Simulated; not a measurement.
# TiNi (Pm-3m): a soft mode frozen in, part 2 of 3

Aim: this structure of TiNi (Pm-3m) is to be tested for unstable modes, and one is followed downhill.

DFT PBEsol, scalar-relativistic, plane waves, PAW.

So far, highest frequency on the path or at a solved wavevector (cm⁻¹): step 2 (response at finite wavevector) 290. Also lowest frequency on the path (cm⁻¹): step 2 -93.1.

## (4) The mode frozen in, largest atomic shift 0.14 Å

The atoms are moved along the unstable eigenvector, the largest shift by 0.14 Å, with the cell fixed.

Contents of input.yaml:

```yaml
crystal:
  lattice:
    - [-2.9696097514, 2.9696097514, 0.0]
    - [-2.9696097514, -2.9696097514, -2.9696097514]
    - [-2.9696097514, -2.9696097514, 2.9696097514]
  atoms:
    - { symbol: Ti, position: [0.5, 0.2422619865, 0.7422619865] }
    - { symbol: Ti, position: [0.0, 0.0077380135, 0.5077380135] }
    - { symbol: Ti, position: [0.5, 0.7577380135, 0.2577380135] }
    - { symbol: Ti, position: [0.0, 0.4922619865, -0.0077380135] }
    - { symbol: Ni, position: [0.0, -0.0235721209, 0.0235721209] }
    - { symbol: Ni, position: [0.5, 0.7264278791, 0.7735721209] }
    - { symbol: Ni, position: [0.0, 0.5235721209, 0.4764278791] }
    - { symbol: Ni, position: [0.5, 0.2735721209, 0.2264278791] }
kpoints:
  mp_grid: { grid: [8, 8, 8] }
hamiltonian:
  xc: pbesol
scf:
  occupations: { method: methfessel_paxton, width: 0.15 }
output:
  forces: true
  stress: true
  eigenvalues: true
```

The run is started by

```
> dft run input.yaml --threads 4 --pin off --max-ram 7168MiB --backend cpu --events-out ev --progress --plain --runs-dir out
```

Numbers of over 12 decimals in the logs are rounded to 6 here.

Output:

```text
[...]
Crystal: 8 atoms, lattice volume = 104.751 Å³
Basis set: ecut = 420 eV, 2045 PW (Γ), exchange–correlation on 60×72×72 points (8 copies of the dense FFT grid, shifted against one another)
Bands: 72, of which v1, the nominal top of the filled ones, is band 60 counted from 1 (59 counted from 0)
Symmetry: 8 space group operations
[...]
k-points: 105 of 512
[...]
k-point 0: bands = [... 56 lower, 15.7732, 15.8662, 16.6829, 16.7310, 17.0616, 17.0738, 17.0966, 17.1755, ... 8 higher]
  k-point 1: bands = [... 56 lower, 16.0090, 16.1124, 16.5547, 16.7864, 16.8921, 16.9530, 17.0833, 17.0849, ... 8 higher]
  k-point 2: bands = [... 56 lower, 16.2652, 16.3912, 16.4452, 16.5753, 16.6306, 16.9090, 17.1311, 17.1646, ... 8 higher]
  k-point 104: bands = [... 56 lower, 15.6585, 15.6585, 16.0001, 16.0001, 16.0653, 16.0653, 16.7352, 16.7352, ... 8 higher]
[key lines of the parts left out:]
SCF converged after 7 iterations
Free energy (F): -33118.447920 eV
Fermi energy:    16.656800 eV
P = ⅓ Tr σ = 0.3293 GPa (3.293 kbar)
```

The job ended after 10 s (4 threads of Arm Neoverse V2, shared host; peak memory 0.89 GiB).

Numbers from this step:

- pressure: 0.3293 GPa
- energy from the undistorted cell: -3.061 meV/atom

The energy, extrapolated to zero smearing, is -3.06 meV/atom against the undistorted cell.

The run ends at a pressure of 0.33 GPa, with forces up to 0.11 eV/Å.

## (5) Energy along the mode, all amplitudes (two of the runs are shown above)

An imaginary frequency means negative curvature, so the energy should fall and then rise again as anharmonic terms take over.

Numbers from this step:

* depth at the lowest point sampled: 3.061 meV/atom
* largest atomic shift at that point: 0.14 Å

The energy from the parent by largest atomic shift:

```
largest atomic shift (Å)  energy from the parent (meV/atom)
                  0.0000                                  0
                  0.0400                             -0.516
                  0.0800                              -1.78
                  0.1400                              -3.06
                  0.2200                               4.08
```

Displacement at unit largest shift by atom:

```
atom  x (Å)  y (Å)  z (Å)  size
 Ti1   0.33   0.33   0.00  0.46
 Ti2  -0.33  -0.33   0.00  0.46
 Ti3  -0.33  -0.33   0.00  0.46
 Ti4   0.33   0.33   0.00  0.46
 Ni5   0.00   0.00   1.00  1.00
 Ni6   0.00   0.00   1.00  1.00
 Ni7   0.00   0.00  -1.00  1.00
 Ni8   0.00   0.00  -1.00  1.00
```

The lowest of the steps tried is at 0.14 Å, 3.06 meV/atom below the parent; the bottom of the well need not coincide with a step.

## (6) Relaxation from the frozen mode

Starting from the lowest point found, all atoms and the cell are let go, so that strain and other modes of the same symmetry can join in.

input.yaml, as its differences from that of step 4:

```diff
@@ -24 +24,6 @@
   eigenvalues: true
+relax:
+  adjacent_minimum: "off"
+  f_tol: 0.002
+  max_steps: 120
+  cell: { stress_tol: 0.03 }
```

Output:

```text
[...]
Crystal: 8 atoms, lattice volume = 104.751 Å³
Basis set: ecut = 420 eV, 2045 PW (Γ), exchange–correlation on 60×72×72 points (8 copies of the dense FFT grid, shifted against one another)
Bands: 72, of which v1, the nominal top of the filled ones, is band 60 counted from 1 (59 counted from 0)
Symmetry: 8 space group operations
[...]
k-points: 105 of 512
[...]
SCF iter   1: F=—  HF=-33118.501740 eV  |F-HF|=—  |Δ(HF+E_count)|=         —  Δρ=2.70e-2  dr2=4.87e-1  ethr=1.77e-3  ⟨swp⟩=4.2  Hψ=22603  notcnv=0
[...]
SCF iter   7: F=-33118.447920 eV  HF=-33118.447920 eV  |F-HF|=1.59e-8  |Δ(HF+E_count)|=   2.72e-9  S|Δr|=    0.00e0  Δρ=4.87e-6  dr2=1.94e-8  ethr=8.33e-11  ⟨swp⟩=7.7  Hψ=30722  notcnv=0
SCF 1 converged in 7 iterations: F = -33118.447920 eV  dr2 = 1.94e-8
[...]
relax step   1: F+E_penalty+E_count = -33118.44792029 eV  Δ(F+E_penalty+E_count) = +0.000e0 eV  max|allowed force component| = 7.008e-2 eV/Å  Δτ_max = 0.0000 Å  P = +0.329 GPa  Ω = 104.751 Å³  (7 SCF iters, dr2 threshold 1.00e-7 eV, accepted)
Crystal: 8 atoms, lattice volume = 104.907 Å³
Basis set: ecut = 420 eV, 2043 PW (Γ), exchange–correlation on 60×72×72 points (8 copies of the dense FFT grid, shifted against one another)
[...]
SCF iter   6: F=-33118.493037 eV  HF=-33118.493037 eV  |F-HF|=7.20e-8  |Δ(HF+E_count)|=   5.09e-7  S|Δr|=    0.00e0  Δρ=1.30e-5  dr2=1.53e-7  ethr=6.67e-10  ⟨swp⟩=6.5  Hψ=33057  notcnv=0
[...]
SCF 2 converged in 6 iterations: F = -33118.493037 eV  dr2 = 1.53e-7
relax step   2: F+E_penalty+E_count = -33118.49303724 eV  Δ(F+E_penalty+E_count) = -4.512e-2 eV  max|allowed force component| = 8.924e-2 eV/Å  Δτ_max = 0.0176 Å  P = -0.115 GPa  Ω = 104.907 Å³  energy of the carried Pulay correction = -3.276e-5 eV  (6 SCF iters, dr2 threshold 8.00e-7 eV, accepted)
Crystal: 8 atoms, lattice volume = 104.072 Å³
Basis set: ecut = 420 eV, 2027 PW (Γ), exchange–correlation on 60×72×72 points (8 copies of the dense FFT grid, shifted against one another)
[...]
SCF iter   7: F=-33118.578695 eV  HF=-33118.578696 eV  |F-HF|=2.80e-7  |Δ(HF+E_count)|=   2.28e-6  S|Δr|=    0.00e0  Δρ=2.74e-5  dr2=4.08e-7  ethr=6.67e-10  ⟨swp⟩=7.6  Hψ=42573  notcnv=0
[...]
SCF 3 converged in 7 iterations: F = -33118.578695 eV  dr2 = 4.08e-7
[...]
relax step   3: F+E_penalty+E_count = -33118.57869545 eV  Δ(F+E_penalty+E_count) = -8.566e-2 eV  max|allowed force component| = 1.741e-1 eV/Å  Δτ_max = 0.0795 Å  P = +0.611 GPa  Ω = 104.072 Å³  energy of the carried Pulay correction = +1.431e-4 eV  (7 SCF iters, dr2 threshold 8.00e-7 eV, accepted)
[... from here on, the SCF cycles and remarks between the steps are left out ...]
relax step   4: F+E_penalty+E_count = -33118.57402331 eV  Δ(F+E_penalty+E_count) = +4.672e-3 eV  max|allowed force component| = 2.736e-1 eV/Å  Δτ_max = 0.0599 Å  P = -1.307 GPa  Ω = 105.094 Å³  energy of the carried Pulay correction = -7.202e-5 eV  (7 SCF iters, dr2 threshold 8.00e-7 eV, rejected (line search))
relax step   5: F+E_penalty+E_count = -33118.59500961 eV  Δ(F+E_penalty+E_count) = -1.631e-2 eV  max|allowed force component| = 2.719e-2 eV/Å  Δτ_max = 0.0179 Å  P = -0.105 GPa  Ω = 104.459 Å³  energy of the carried Pulay correction = +6.150e-5 eV  (10 SCF iters, accepted)
relax step   6: F+E_penalty+E_count = -33118.59883720 eV  Δ(F+E_penalty+E_count) = -3.828e-3 eV  max|allowed force component| = 8.515e-3 eV/Å  Δτ_max = 0.0208 Å  P = -0.014 GPa  Ω = 104.491 Å³  energy of the carried Pulay correction = +5.479e-5 eV  (6 SCF iters, dr2 threshold 8.00e-7 eV, accepted)
relax step   7: F+E_penalty+E_count = -33118.59895374 eV  Δ(F+E_penalty+E_count) = -1.165e-4 eV  max|allowed force component| = 2.152e-3 eV/Å  Δτ_max = 0.0026 Å  P = -0.001 GPa  Ω = 104.470 Å³  energy of the carried Pulay correction = +5.915e-5 eV  (6 SCF iters, dr2 threshold 4.93e-9 eV, accepted)
relax step   8: F+E_penalty+E_count = -33118.59895854 eV  Δ(F+E_penalty+E_count) = -4.802e-6 eV  max|allowed force component| = 6.818e-4 eV/Å  Δτ_max = 0.0010 Å  P = +0.002 GPa  Ω = 104.470 Å³  energy of the carried Pulay correction = +5.922e-5 eV  (6 SCF iters, dr2 threshold 2.90e-10 eV, accepted)
relax step   9: F+E_penalty+E_count = -33118.60000821 eV  Δ(F+E_penalty+E_count) = -1.050e-3 eV  max|allowed force component| = 1.054e-3 eV/Å  Δτ_max = 0.0000 Å  P = +0.048 GPa  Ω = 104.470 Å³  stress off target by 1.24e-1 GPa  SCF on the basis re-selected at this cell (its energy is not comparable with the rows above)  (7 SCF iters)
relax step  10: F+E_penalty+E_count = -33118.60003141 eV  Δ(F+E_penalty+E_count) = -2.320e-5 eV  max|allowed force component| = 1.152e-4 eV/Å  Δτ_max = 0.0004 Å  P = -0.001 GPa  Ω = 104.493 Å³  energy of the carried Pulay correction = -6.052e-6 eV  (5 SCF iters, dr2 threshold 3.85e-8 eV, accepted)
[...]
SCF iter   1: F=—  HF=-33118.600042 eV  |F-HF|=—  |Δ(HF+E_count)|=         —  Δρ=5.05e-6  dr2=1.84e-8  ethr=1.25e-7  ⟨swp⟩=3.0  Hψ=44468  notcnv=0
eigensolver tolerance schedule: the retry pair's looser diagonalisation over-reported the residual by 8168.74 of it (diagonalisation noise at 0.49 of the residual, at the tolerance the schedule requests for it); recorded, not acted on — ethr = c·dr2/N_el stays at c = 1.0e-1
SCF iter   2: F=—  HF=-33118.600040 eV  |F-HF|=—  |Δ(HF+E_count)|=   1.56e-6  S|Δr|=    0.00e0  Δρ=1.29e-6  dr2=1.88e-9  ethr=1.54e-11  ⟨swp⟩=3.0  Hψ=14451  notcnv=0
[...]
SCF iter   5: F=-33118.600040 eV  HF=-33118.600040 eV  |F-HF|=2.91e-11  |Δ(HF+E_count)|=  7.28e-12  S|Δr|=    0.00e0  Δρ=7.40e-8  dr2=5.00e-12  ethr=1.00e-12  ⟨swp⟩=5.1  Hψ=33661  notcnv=0
SCF 11 converged in 5 iterations: F = -33118.600040 eV  dr2 = 5.00e-12
relax step  11: F+E_penalty+E_count = -33118.60004001 eV  Δ(F+E_penalty+E_count) = -8.593e-6 eV  max|allowed force component| = 9.982e-5 eV/Å  Δτ_max = 0.0000 Å  P = -0.001 GPa  Ω = 104.493 Å³  stress off target by 4.23e-3 GPa  SCF on the basis re-selected at this cell (its energy is not comparable with the rows above)  (5 SCF iters)
[...]
SCF converged after 5 iterations
[...]
Free energy (F): -33118.600040 eV
[...]
Internal energy: -33118.601354 eV  (E = F + TS)
E sigma→0 (E₀):  -33118.600369 eV
Entropy (-TS):   0.001314 eV (0.164 meV/atom)
Fermi energy:    16.613400 eV
Step filling:    the computed levels leave a gap of 0.0003 eV = 0.0 smearing widths at the electron count; against every level under it full and every level over it empty, smearing changes F+E_penalty+E_count by +0.386 meV and its σ→0 estimate by +0.057 meV
[...]
--- Forces (eV/Å), atoms counted from 1 ---
  atom   1  Ti    -0.00009982    -0.00009982     0.00000000
  atom   2  Ti     0.00009982     0.00009982     0.00000000
  atom   3  Ti     0.00007028     0.00007028     0.00000000
  atom   4  Ti    -0.00007028    -0.00007028     0.00000000
  atom   5  Ni    -0.00004620    -0.00004620     0.00000584
  atom   6  Ni     0.00004620     0.00004620     0.00000584
  atom   7  Ni    -0.00004620    -0.00004620    -0.00000584
  atom   8  Ni     0.00004620     0.00004620    -0.00000584
  max |Σ_I F_I| component: 3.47e-18 eV/Å
--- Stress (GPa, compression-positive) ---
       -0.003297       0.000544       0.000000
        0.000544      -0.003297       0.000000
        0.000000       0.000000       0.004227
  P = ⅓ Tr σ = -0.0008 GPa (-0.008 kbar)
--- Band table (eV; the first three rows and the last of 105) ---
  k-point 0: bands = [... 56 lower, 15.4412, 16.0292, 16.7583, 16.8324, 17.0631, 17.2428, 17.2730, 17.4075, ... 8 higher]
  k-point 1: bands = [... 56 lower, 15.7486, 16.0414, 16.6669, 16.8244, 16.9528, 17.1275, 17.1505, 17.3037, ... 8 higher]
  k-point 2: bands = [... 56 lower, 15.9546, 16.2379, 16.5295, 16.6040, 16.7388, 16.8032, 17.1077, 17.2477, ... 8 higher]
  k-point 104: bands = [... 56 lower, 15.2146, 15.2146, 16.1858, 16.1858, 16.2752, 16.2752, 16.9339, 16.9339, ... 8 higher]
--- Relaxed structure (9 steps of the walk, 8 accepted, 2 SCFs on fresh bases) ---
  F+E_penalty+E_count = -33118.60004001 eV   max|allowed force component| = 9.982e-5 eV/Å   (the final SCF, on the basis selected at the relaxed cell)
  cell:  # Å, volume = 104.4930 Å³
    - [-2.925923, 2.925923, 0.0]
    - [-2.857184, -2.857184, -3.124827]
    - [-2.857184, -2.857184, 3.124827]
  atoms:
    - { symbol: Ti, position: [0.500000, 0.235801, 0.735801] }
    - { symbol: Ti, position: [0.0, 0.014199, 0.514199] }
    - { symbol: Ti, position: [0.500000, 0.771428, 0.271428] }
    - { symbol: Ti, position: [0.0, 0.478572, -0.021428] }
    - { symbol: Ni, position: [0.0, -0.045224, 0.025806] }
    - { symbol: Ni, position: [0.500000, 0.724194, 0.795224] }
    - { symbol: Ni, position: [0.0, 0.525806, 0.454776] }
    - { symbol: Ni, position: [0.5, 0.295224, 0.224194] }
```

The job ended after 2.3 min (4 threads; peak memory 0.93 GiB; 9 min of CPU time).

Step by step:

```
step  energy less that of the first step (eV)  largest force component (eV/Å)  pressure (GPa)  volume (Å³)
   1                                   0.0000                          0.0701            0.33       104.75
   2                                  -0.0451                          0.0892           -0.11       104.91
   3                                  -0.1308                          0.1741            0.61       104.07
   4                                  -0.1261                          0.2736           -1.31       105.09
   5                                  -0.1471                          0.0272           -0.10       104.46
   6                                  -0.1509                          0.0085           -0.01       104.49
   7                                  -0.1510                          0.0022            0.00       104.47
   8                                  -0.1510                          0.0007            0.00       104.47
  9*                                  -0.1521                          0.0011            0.05       104.47
  10                                  -0.1521                          0.0001            0.00       104.49
 11*                                  -0.1521                          0.0001            0.00       104.49
```

Relaxation steps marked * repeat the geometry before them on a plane-wave basis chosen anew for their cell, so energy and pressure can jump there. Relaxation step 4 was tried and not accepted.

The run keeps the 8 symmetry operations that it works with, so distortions that break them were not tested.

```
conventional cell, symmetrised  before  after  change
                         a (Å)   5.939  6.250  +5.2 %
                         b (Å)   8.399  8.081  -3.8 %
                         c (Å)   4.200  4.138  -1.5 %
              volume (Å³/atom)   13.09  13.06  -0.2 %
```

The atoms that moved most (Å, as changes of fractional coordinates times the final cell):

```
atom      dx      dy      dz  length
 Ti3  -0.078  -0.078   0.000   0.111
 Ti4   0.078   0.078   0.000   0.111
 Ni6  -0.055  -0.055   0.075   0.108
 Ni5   0.055   0.055   0.075   0.108
 Ni7   0.055   0.055  -0.075   0.108
 Ni8  -0.055  -0.055  -0.075   0.108
 Ti1   0.037   0.037   0.000   0.052
 Ti2  -0.037  -0.037   0.000   0.052
```

Final coordinates:

```cif
data_structure
_symmetry_space_group_name_H-M 'P 1'
_symmetry_Int_Tables_number 1
_cell_length_a 4.1379
_cell_length_b 5.1080
_cell_length_c 5.1080
_cell_angle_alpha 75.433
_cell_angle_beta 90.000
_cell_angle_gamma 90.000
_cell_volume 104.49
loop_
_atom_site_label
_atom_site_type_symbol
_atom_site_fract_x
_atom_site_fract_y
_atom_site_fract_z
_atom_site_occupancy
Ti1 Ti 0.50000 0.23580 0.73580 1
Ti2 Ti 0.00000 0.01420 0.51420 1
Ti3 Ti 0.50000 0.77143 0.27143 1
Ti4 Ti 0.00000 0.47857 0.97857 1
Ni5 Ni 0.00000 0.95478 0.02581 1
Ni6 Ni 0.50000 0.72419 0.79522 1
Ni7 Ni 0.00000 0.52581 0.45478 1
Ni8 Ni 0.50000 0.29522 0.22419 1
```

This step gave:

| Quantity | Value |
| --- | --- |
| pressure | -7.89e-4 GPa |
| volume per atom | 13.06 Å³ |

The distorted start has space group Cmcm; the relaxation ends in Cmcm.

## (7) The new phase in its own primitive cell

The relaxed structure is symmetrised, reduced to its primitive cell and relaxed tightly, as its phonons need.

Contents of input.yaml:

```yaml
crystal:
  lattice:
    - [3.1248271425, -4.040667661, 0.0]
    - [3.1248271425, 4.040667661, 0.0]
    - [0.0, 0.0, 4.1378805094]
  atoms:
    - { symbol: Ti, position: [0.8891989982, 0.1108010018, 0.25] }
    - { symbol: Ti, position: [0.1108010018, 0.8891989982, 0.75] }
    - { symbol: Ti, position: [0.3535716444, 0.6464283556, 0.25] }
    - { symbol: Ti, position: [0.6464283556, 0.3535716444, 0.75] }
    - { symbol: Ni, position: [0.5991938763, 0.8297764493, 0.75] }
    - { symbol: Ni, position: [0.8297764493, 0.5991938763, 0.25] }
    - { symbol: Ni, position: [0.1702235507, 0.4008061237, 0.75] }
    - { symbol: Ni, position: [0.4008061237, 0.1702235507, 0.25] }
kpoints:
  mp_grid: { grid: [8, 8, 8] }
hamiltonian:
  xc: pbesol
scf:
  occupations: { method: methfessel_paxton, width: 0.15 }
output:
  forces: true
  stress: true
  eigenvalues: true
relax:
  adjacent_minimum: "off"
  f_tol: 0.001
  max_steps: 60
  cell: { stress_tol: 0.01 }
```

Output:

```text
[...]
Crystal: 8 atoms, lattice volume = 104.493 Å³
Basis set: ecut = 420 eV, 2023 PW (Γ), exchange–correlation on 72×72×60 points (8 copies of the dense FFT grid, shifted against one another)
Bands: 72, of which v1, the nominal top of the filled ones, is band 60 counted from 1 (59 counted from 0)
Symmetry: 8 space group operations
[...]
k-points: 105 of 512
[...]
atoms:
    - { symbol: Ti, position: [0.8891989982, 0.110801, 0.25] }
    - { symbol: Ti, position: [0.110801, 0.8891989982, 0.75] }
    - { symbol: Ti, position: [0.3535716444, 0.6464283556, 0.25] }
    - { symbol: Ti, position: [0.6464283556, 0.3535716444, 0.75] }
    - { symbol: Ni, position: [0.599194, 0.829776, 0.75] }
    - { symbol: Ni, position: [0.829776, 0.599194, 0.25] }
    - { symbol: Ni, position: [0.170224, 0.4008061237, 0.75] }
    - { symbol: Ni, position: [0.4008061237, 0.170224, 0.25] }
[key lines of the parts left out:]
SCF converged after 7 iterations
Free energy (F): -33118.600040 eV
Fermi energy:    16.613400 eV
P = ⅓ Tr σ = -0.0008 GPa (-0.008 kbar)
```

The job ended after 24 s (4 threads; peak memory 0.91 GiB).

Little changed from the start: no atom moved by 0.005 Å and no cell edge by 0.1 %.

Numbers from this step:

```
pressure : -7.93e-4 GPa
```

The largest force component left is 0.14 meV/Å and the pressure is -0.001 GPa, within the tolerances set. The cell now holds 13.06 Å³/atom.

(Part 2 of 3 ends here.)

[Logs are printed without paths, hosts, clocks, repeated set-up lines and the standing remarks that a program may print on its own settings, such as how far it seeks lower states.]

[Hosts, paths, dates, database ids (printed as entryN), source tags and the programs' standing remarks are cut or masked in the printed files.]
